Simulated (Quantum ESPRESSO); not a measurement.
# SiC (F-43m): thermal conductivity from displaced supercells

Wanted: κ(T) of SiC with its sensitivity to mesh, solver and scattering.

What experiment has found for this phase:
- thermal conductivity 360 W/m/K near room temperature (given in “Combining the AFLOW GIBBS and Elastic Libraries to efficiently and robustly screen thermo-mechanical properties of solids”, 2017, arXiv:1611.05714)

Method: DFT LDA, scalar-relativistic, plane waves, GBRV ultrasoft pseudopotentials, in Quantum ESPRESSO 7.5.

**What experiment says.**

“On melting of silicon carbide under pressure” (2012, arxiv:1210.3244) quotes from earlier work for SiC, 3C polytype (zincblende) (single crystals from silicon oxide and carbon black reaction at 2800 K, annealed in air): lattice constant a (a of cubic 3C-SiC starting crystals) 4.357 Å [Starting-material characterisation; no method, uncertainty or temperature given].

For SiC, 3C (beta, cubic zinc blende) (literature average; scatter up to 0.2), “Infrared properties of SiC particles” (1999, arxiv:astro-ph/9903031) quotes earlier work: ε∞ (high-frequency dielectric constant) 6.49 [average of published experimental values; polytype label garbled in the row, 3C inferred …].

**1. Set-up**

It takes space group F-43m (No. 216, cubic). The conventional cell has a = 4.358 Å, b = 4.358 Å, c = 4.358 Å, α = 90.00°, β = 90.00°, γ = 90.00°. Nearest to Si lie 4 C at 1.89 Å. Nearest to C lie 4 Si at 1.89 Å. Farther neighbours are not listed.

**2. A first coarse run**

Before spending time, one coarse run tells the gap and the pressure of the starting cell.

File probe.in:

```
 &control
    calculation='scf',
    prefix='x',
    outdir='./tmp',
    pseudo_dir='./pseudo',
    tprnfor=.true.,
    tstress=.true.,
    verbosity='high',
 /
 &system
    ibrav=0,
    nat=2,
    ntyp=2,
    ecutwfc=45.0,
    ecutrho=270.0,
    occupations='smearing',
    smearing='gaussian',
    degauss=0.01,
 /
 &electrons
    conv_thr=1.0d-07,
    mixing_beta=0.7,
    electron_maxstep=100,
 /
ATOMIC_SPECIES
 Si     28.0850  Si.upf
 C      12.0110  C.upf
CELL_PARAMETERS angstrom
     0.000000000    2.179000000    2.179000000
     2.179000000    0.000000000    2.179000000
     2.179000000    2.179000000    0.000000000
ATOMIC_POSITIONS crystal
 Si     0.000000000   0.000000000   0.000000000
 C      0.250000000   0.250000000   0.250000000
K_POINTS automatic
 8 8 8 0 0 0
```

Command:

```sh
> OMP_NUM_THREADS=1 mpirun -n 8 pw.x -nk 8 -in probe.in > probe.out
```

What it wrote:

```text
Program PWSCF v.7.5

     This program is part of the open-source Quantum ESPRESSO suite
     for quantum simulation of materials; please cite
         "P. Giannozzi et al., J. Phys.:Condens. Matter 21 395502 (2009);
         "P. Giannozzi et al., J. Phys.:Condens. Matter 29 465901 (2017);
         "P. Giannozzi et al., J. Chem. Phys. 152 154105 (2020);
     in publications or presentations arising from this work. More details at

     Message from routine setup:
     using ibrav=0 with symmetry is DISCOURAGED, use correct ibrav instead

     G-vector sticks info
     --------------------
     sticks:   dense  smooth     PW     G-vecs:    dense   smooth      PW
     Sum         637     421    139                10417     5769    1067

     Using Slab Decomposition

     bravais-lattice index     =            0
     lattice parameter (alat)  =       5.8233  a.u.
     unit-cell volume          =     139.6363 (a.u.)^3
     number of atoms/cell      =            2
     number of atomic types    =            2
     number of electrons       =         8.00
     number of Kohn-Sham states=            8
     kinetic-energy cutoff     =      45.0000  Ry
     charge density cutoff     =     270.0000  Ry
     scf convergence threshold =      1.0E-07
     mixing beta               =       0.7000
     number of iterations used =            8  plain     mixing
     Exchange-correlation= SLA  PZ   NOGX NOGC
                           (   1   1   0   0   0   0   0)

     celldm(1)=   5.823326  celldm(2)=   0.000000  celldm(3)=   0.000000
     celldm(4)=   0.000000  celldm(5)=   0.000000  celldm(6)=   0.000000

     crystal axes: (cart. coord. in units of alat)
               a(1) = (   0.000000   0.707107   0.707107 )
               a(2) = (   0.707107   0.000000   0.707107 )
               a(3) = (   0.707107   0.707107   0.000000 )

     reciprocal axes: (cart. coord. in units 2 pi/alat)
               b(1) = ( -0.707107  0.707107  0.707107 )
               b(2) = (  0.707107 -0.707107  0.707107 )
               b(3) = (  0.707107  0.707107 -0.707107 )

     PseudoPot. # 1 for Si read from file:
     ./pseudo/Si.upf
     Pseudo is Ultrasoft + core correction, Zval =  4.0
     Using radial grid of  899 points,  6 beta functions with:
                l(1) =   0
                l(2) =   0
                l(3) =   1
                l(4) =   1
                l(5) =   2
                l(6) =   2
     Q(r) pseudized with  8 coefficients,  rinner =    0.900   0.900   0.900
                                                       0.900   0.900

     PseudoPot. # 2 for C  read from file:
     ./pseudo/C.upf
     Pseudo is Ultrasoft + core correction, Zval =  4.0
     Using radial grid of  721 points,  4 beta functions with:
                l(1) =   0
                l(2) =   0
                l(3) =   1
                l(4) =   1
     Q(r) pseudized with  8 coefficients,  rinner =    1.100   1.100   1.100

     atomic species   valence    mass     pseudopotential
     Si                4.00    28.08500     Si( 1.00)
     C                 4.00    12.01100     C ( 1.00)

     24 Sym. Ops. (no inversion) found

                                    s                        frac. trans.

      isym =  1     identity

 cryst.   s( 1) = (     1          0          0      )
                  (     0          1          0      )
                  (     0          0          1      )

 cart.    s( 1) = (  1.0000000 -0.0000000  0.0000000 )
                  ( -0.0000000  1.0000000  0.0000000 )
                  ( -0.0000000  0.0000000  1.0000000 )

      isym =  2     180 deg rotation - cart. axis [0,0,1]

 cryst.   s( 2) = (     0          1         -1      )
                  (     1          0         -1      )
                  (     0          0         -1      )

 cart.    s( 2) = ( -1.0000000  0.0000000  0.0000000 )
                  (  0.0000000 -1.0000000  0.0000000 )
                  (  0.0000000 -0.0000000  1.0000000 )

      isym =  3     180 deg rotation - cart. axis [0,1,0]

 cryst.   s( 3) = (     0         -1          1      )
                  (     0         -1          0      )
                  (     1         -1          0      )

 cart.    s( 3) = ( -1.0000000 -0.0000000 -0.0000000 )
                  (  0.0000000  1.0000000 -0.0000000 )
                  (  0.0000000  0.0000000 -1.0000000 )

      isym =  4     180 deg rotation - cart. axis [1,0,0]

 cryst.   s( 4) = (    -1          0          0      )
                  (    -1          0          1      )
                  (    -1          1          0      )

 cart.    s( 4) = (  1.0000000  0.0000000 -0.0000000 )
                  ( -0.0000000 -1.0000000 -0.0000000 )
                  ( -0.0000000 -0.0000000 -1.0000000 )

      isym =  5     120 deg rotation - cart. axis [-1,-1,-1]

 cryst.   s( 5) = (     0          0          1      )
[...]
cart.    s( 5) = (  0.0000000  1.0000000 -0.0000000 )
[...]
isym =  6     120 deg rotation - cart. axis [-1,1,1]

 cryst.   s( 6) = (     1         -1          0      )
[...]
cart.    s( 6) = ( -0.0000000 -1.0000000 -0.0000000 )
[...]
isym =  7     120 deg rotation - cart. axis [1,1,-1]

 cryst.   s( 7) = (    -1          1          0      )
[...]
cart.    s( 7) = ( -0.0000000  1.0000000  0.0000000 )
[...]
isym =  8     120 deg rotation - cart. axis [1,-1,1]

 cryst.   s( 8) = (     0          0         -1      )
[...]
cart.    s( 8) = (  0.0000000 -1.0000000  0.0000000 )
[...]
isym =  9     120 deg rotation - cart. axis [1,1,1]

 cryst.   s( 9) = (     0          1          0      )
[...]
cart.    s( 9) = ( -0.0000000  0.0000000  1.0000000 )
[...]
isym = 10     120 deg rotation - cart. axis [-1,1,-1]

 cryst.   s(10) = (    -1          0          1      )
[...]
cart.    s(10) = (  0.0000000 -0.0000000  1.0000000 )
[...]
isym = 11     120 deg rotation - cart. axis [1,-1,-1]

 cryst.   s(11) = (     1          0         -1      )
[...]
cart.    s(11) = (  0.0000000  0.0000000 -1.0000000 )
[...]
isym = 12     120 deg rotation - cart. axis [-1,-1,1]

 cryst.   s(12) = (     0         -1          0      )
[...]
cart.    s(12) = ( -0.0000000 -0.0000000 -1.0000000 )
[...]
isym = 13     inv. 180 deg rotation - cart. axis [1,1,0]

[...]
k = 0.3536 0.1768-0.1768 (   703 PWs)   bands (ev):

    -3.7631   3.2272   7.6308   7.6779  14.5382  16.7297  17.9152  18.5572

     occupation numbers
     1.0000   1.0000   1.0000   1.0000   0.0000   0.0000   0.0000   0.0000

          k =-0.2652-0.4419 0.4419 (   712 PWs)   bands (ev):

[...]
occupation numbers
[...]
k =-0.1768-0.3536 0.3536 (   714 PWs)   bands (ev):

[...]
occupation numbers
[...]
k =-0.0884-0.2652 0.2652 (   720 PWs)   bands (ev):

[...]
occupation numbers
[...]
k = 0.0000-0.1768 0.1768 (   706 PWs)   bands (ev):

[...]
occupation numbers
[...]
k = 0.3536 0.0000 0.0000 (   713 PWs)   bands (ev):

[...]
occupation numbers
[...]
k = 0.4419 0.0884-0.0884 (   710 PWs)   bands (ev):

[...]
occupation numbers
[...]
k =-0.1768-0.5303 0.5303 (   711 PWs)   bands (ev):

[...]
occupation numbers
[...]
k =-0.0884-0.4419 0.4419 (   710 PWs)   bands (ev):

[...]
occupation numbers
[...]
k = 0.0000-0.3536 0.3536 (   708 PWs)   bands (ev):

[...]
k = 0.5303-0.0000 0.0000 (   709 PWs)   bands (ev):

[...]
k =-0.0884-0.6187 0.6187 (   714 PWs)   bands (ev):

[...]
k = 0.0000-0.5303 0.5303 (   718 PWs)   bands (ev):

[...]
k =-0.7071 0.0000 0.0000 (   724 PWs)   bands (ev):

[...]
k = 0.3536 0.1768 0.0000 (   708 PWs)   bands (ev):

[...]
occupation numbers
[...]
k =-0.2652-0.4419 0.6187 (   712 PWs)   bands (ev):

[...]
occupation numbers
[...]
k =-0.1768-0.3536 0.5303 (   714 PWs)   bands (ev):

[...]
occupation numbers
[...]
k =-0.1768-0.5303 0.7071 (   712 PWs)   bands (ev):

[...]
occupation numbers
[...]
k =-0.0884-0.4419 0.6187 (   713 PWs)   bands (ev):

    -1.2156   2.0819   4.2023   5.8063  13.4894  17.1872  18.9449  21.2495

     occupation numbers
     1.0000   1.0000   1.0000   1.0000   0.0000   0.0000   0.0000   0.0000

          k = 0.0000-0.3536 0.5303 (   712 PWs)   bands (ev):

    -1.5851   2.3991   3.9316   6.3748  14.1729  17.5055  18.8691  20.5571

     occupation numbers
     1.0000   1.0000   1.0000   1.0000   0.0000   0.0000   0.0000   0.0000

          k =-0.7071 0.1768-0.0000 (   714 PWs)   bands (ev):

    -0.8787   1.7100   5.1305   5.1573  12.2289  15.0995  21.0346  22.3387

     occupation numbers
     1.0000   1.0000   1.0000   1.0000   0.0000   0.0000   0.0000   0.0000

          k =-0.7071 0.3536 0.0000 (   724 PWs)   bands (ev):

    -0.7501   2.1823   4.1990   4.5062  14.3576  18.5466  18.5875  18.8395

     occupation numbers
     1.0000   1.0000   1.0000   1.0000   0.0000   0.0000   0.0000   0.0000

     the Fermi energy is     9.9637 ev

!    total energy              =     -21.19999777 Ry
     estimated scf accuracy    <       0.00000005 Ry
     smearing contrib. (-TS)   =      -0.00000000 Ry
     internal energy E=F+TS    =     -21.19999777 Ry

     The total energy is F=E-TS. E is the sum of the following terms:
     one-electron contribution =       5.52307409 Ry
     hartree contribution      =       2.31403779 Ry
     xc contribution           =      -8.10588788 Ry
     ewald contribution        =     -20.93122177 Ry

     convergence has been achieved in   7 iterations

     Forces acting on atoms (cartesian axes, Ry/au):

     atom    1 type  1   force =     0.00000000   -0.00000000   -0.00000000
     atom    2 type  2   force =    -0.00000000   -0.00000000   -0.00000000
     The non-local contrib.  to forces
     atom    1 type  1   force =     0.00000000    0.00000000   -0.00000000
     atom    2 type  2   force =    -0.00000000    0.00000000   -0.00000000
     The ionic contribution  to forces
     atom    1 type  1   force =    -0.00000000   -0.00000000   -0.00000000
     atom    2 type  2   force =     0.00000000    0.00000000    0.00000000
     The local contribution  to forces
     atom    1 type  1   force =     0.00000000   -0.00000000    0.00000000
     atom    2 type  2   force =     0.00000000    0.00000000    0.00000000
     The core correction contribution to forces
     atom    1 type  1   force =     0.00000000    0.00000000   -0.00000000
     atom    2 type  2   force =     0.00000000    0.00000000    0.00000000
     The Hubbard contrib.    to forces
     atom    1 type  1   force =     0.00000000    0.00000000    0.00000000
     atom    2 type  2   force =     0.00000000    0.00000000    0.00000000
     The SCF correction term to forces
     atom    1 type  1   force =     0.00000000   -0.00000000   -0.00000000
     atom    2 type  2   force =    -0.00000000    0.00000000   -0.00000000

     Total force =     0.000000     Total SCF correction =     0.000000

     Computing stress (Cartesian axis) and pressure

          total   stress  (Ry/bohr**3)                   (kbar)     P=      -45.18
  -0.00030714   0.00000000   0.00000000          -45.18        0.00        0.00
   0.00000000  -0.00030714   0.00000000            0.00      -45.18        0.00
  -0.00000000   0.00000000  -0.00030714           -0.00        0.00      -45.18

     kinetic stress (kbar)   6938.38     -0.00      0.00
                               -0.00   6938.38     -0.00
                                0.00     -0.00   6938.38

     local   stress (kbar)  -1107.46      0.00      0.00
                                0.00  -1107.46      0.00
                                0.00      0.00  -1107.46

     nonloc. stress (kbar)   2879.73      0.00      0.00
                                0.00   2879.73      0.00
                                0.00      0.00   2879.73

     hartree stress (kbar)    812.60      0.00     -0.00
                                0.00    812.60      0.00
                               -0.00      0.00    812.60

     exc-cor stress (kbar)    -76.14      0.00      0.00
                                0.00    -76.14      0.00
                                0.00      0.00    -76.14

     corecor stress (kbar)  -2142.04     -0.00      0.00
                               -0.00  -2142.04     -0.00
                                0.00     -0.00  -2142.04

     ewald   stress (kbar)  -7350.26      0.00      0.00
                                0.00  -7350.26      0.00
                                0.00      0.00  -7350.26

     hubbard stress (kbar)      0.00      0.00      0.00
                                0.00      0.00      0.00
                                0.00      0.00      0.00

     DFT-D   stress (kbar)      0.00      0.00      0.00
[...]
XDM     stress (kbar)      0.00      0.00      0.00
[...]
dft-nl  stress (kbar)      0.00      0.00      0.00
                                0.00      0.00      0.00
                                0.00      0.00      0.00

     TS-vdW  stress (kbar)      0.00      0.00      0.00
                                0.00      0.00      0.00
                                0.00      0.00      0.00

     MDB     stress (kbar)      0.00      0.00      0.00
                                0.00      0.00      0.00
                                0.00      0.00      0.00

     3D-RISM stress (kbar)      0.00      0.00      0.00
                                0.00      0.00      0.00
                                0.00      0.00      0.00

     Writing all to output data dir ./tmp/x.save/ :
     XML data file, charge density, pseudopotentials, collected wavefunctions

   JOB DONE.
```

It took 1.4 s on 8 MPI ranks of Arm Neoverse V2, shared host.

Numbers from this step:

```yaml
volume_per_atom: 10.35 Å³
pressure: -4.518 GPa
gap_on_the_k_mesh: 1.318 eV
```

The start is under -4.5 GPa at this level and looks like an insulator or semiconductor on this mesh.

(Part 1 of 5 ends here.)

[Logs are printed without paths, hosts, clocks, repeated set-up lines and the standing remarks that a program may print on its own settings, such as how far it seeks lower states.]

[Hosts, paths, dates, database ids (printed as entryN), source tags and the programs' standing remarks are cut or masked in the printed files.]

[A step with changed settings may run another functional than the one named; its input shows which.]

[Of the runs on displaced cells, only some may be shown.]
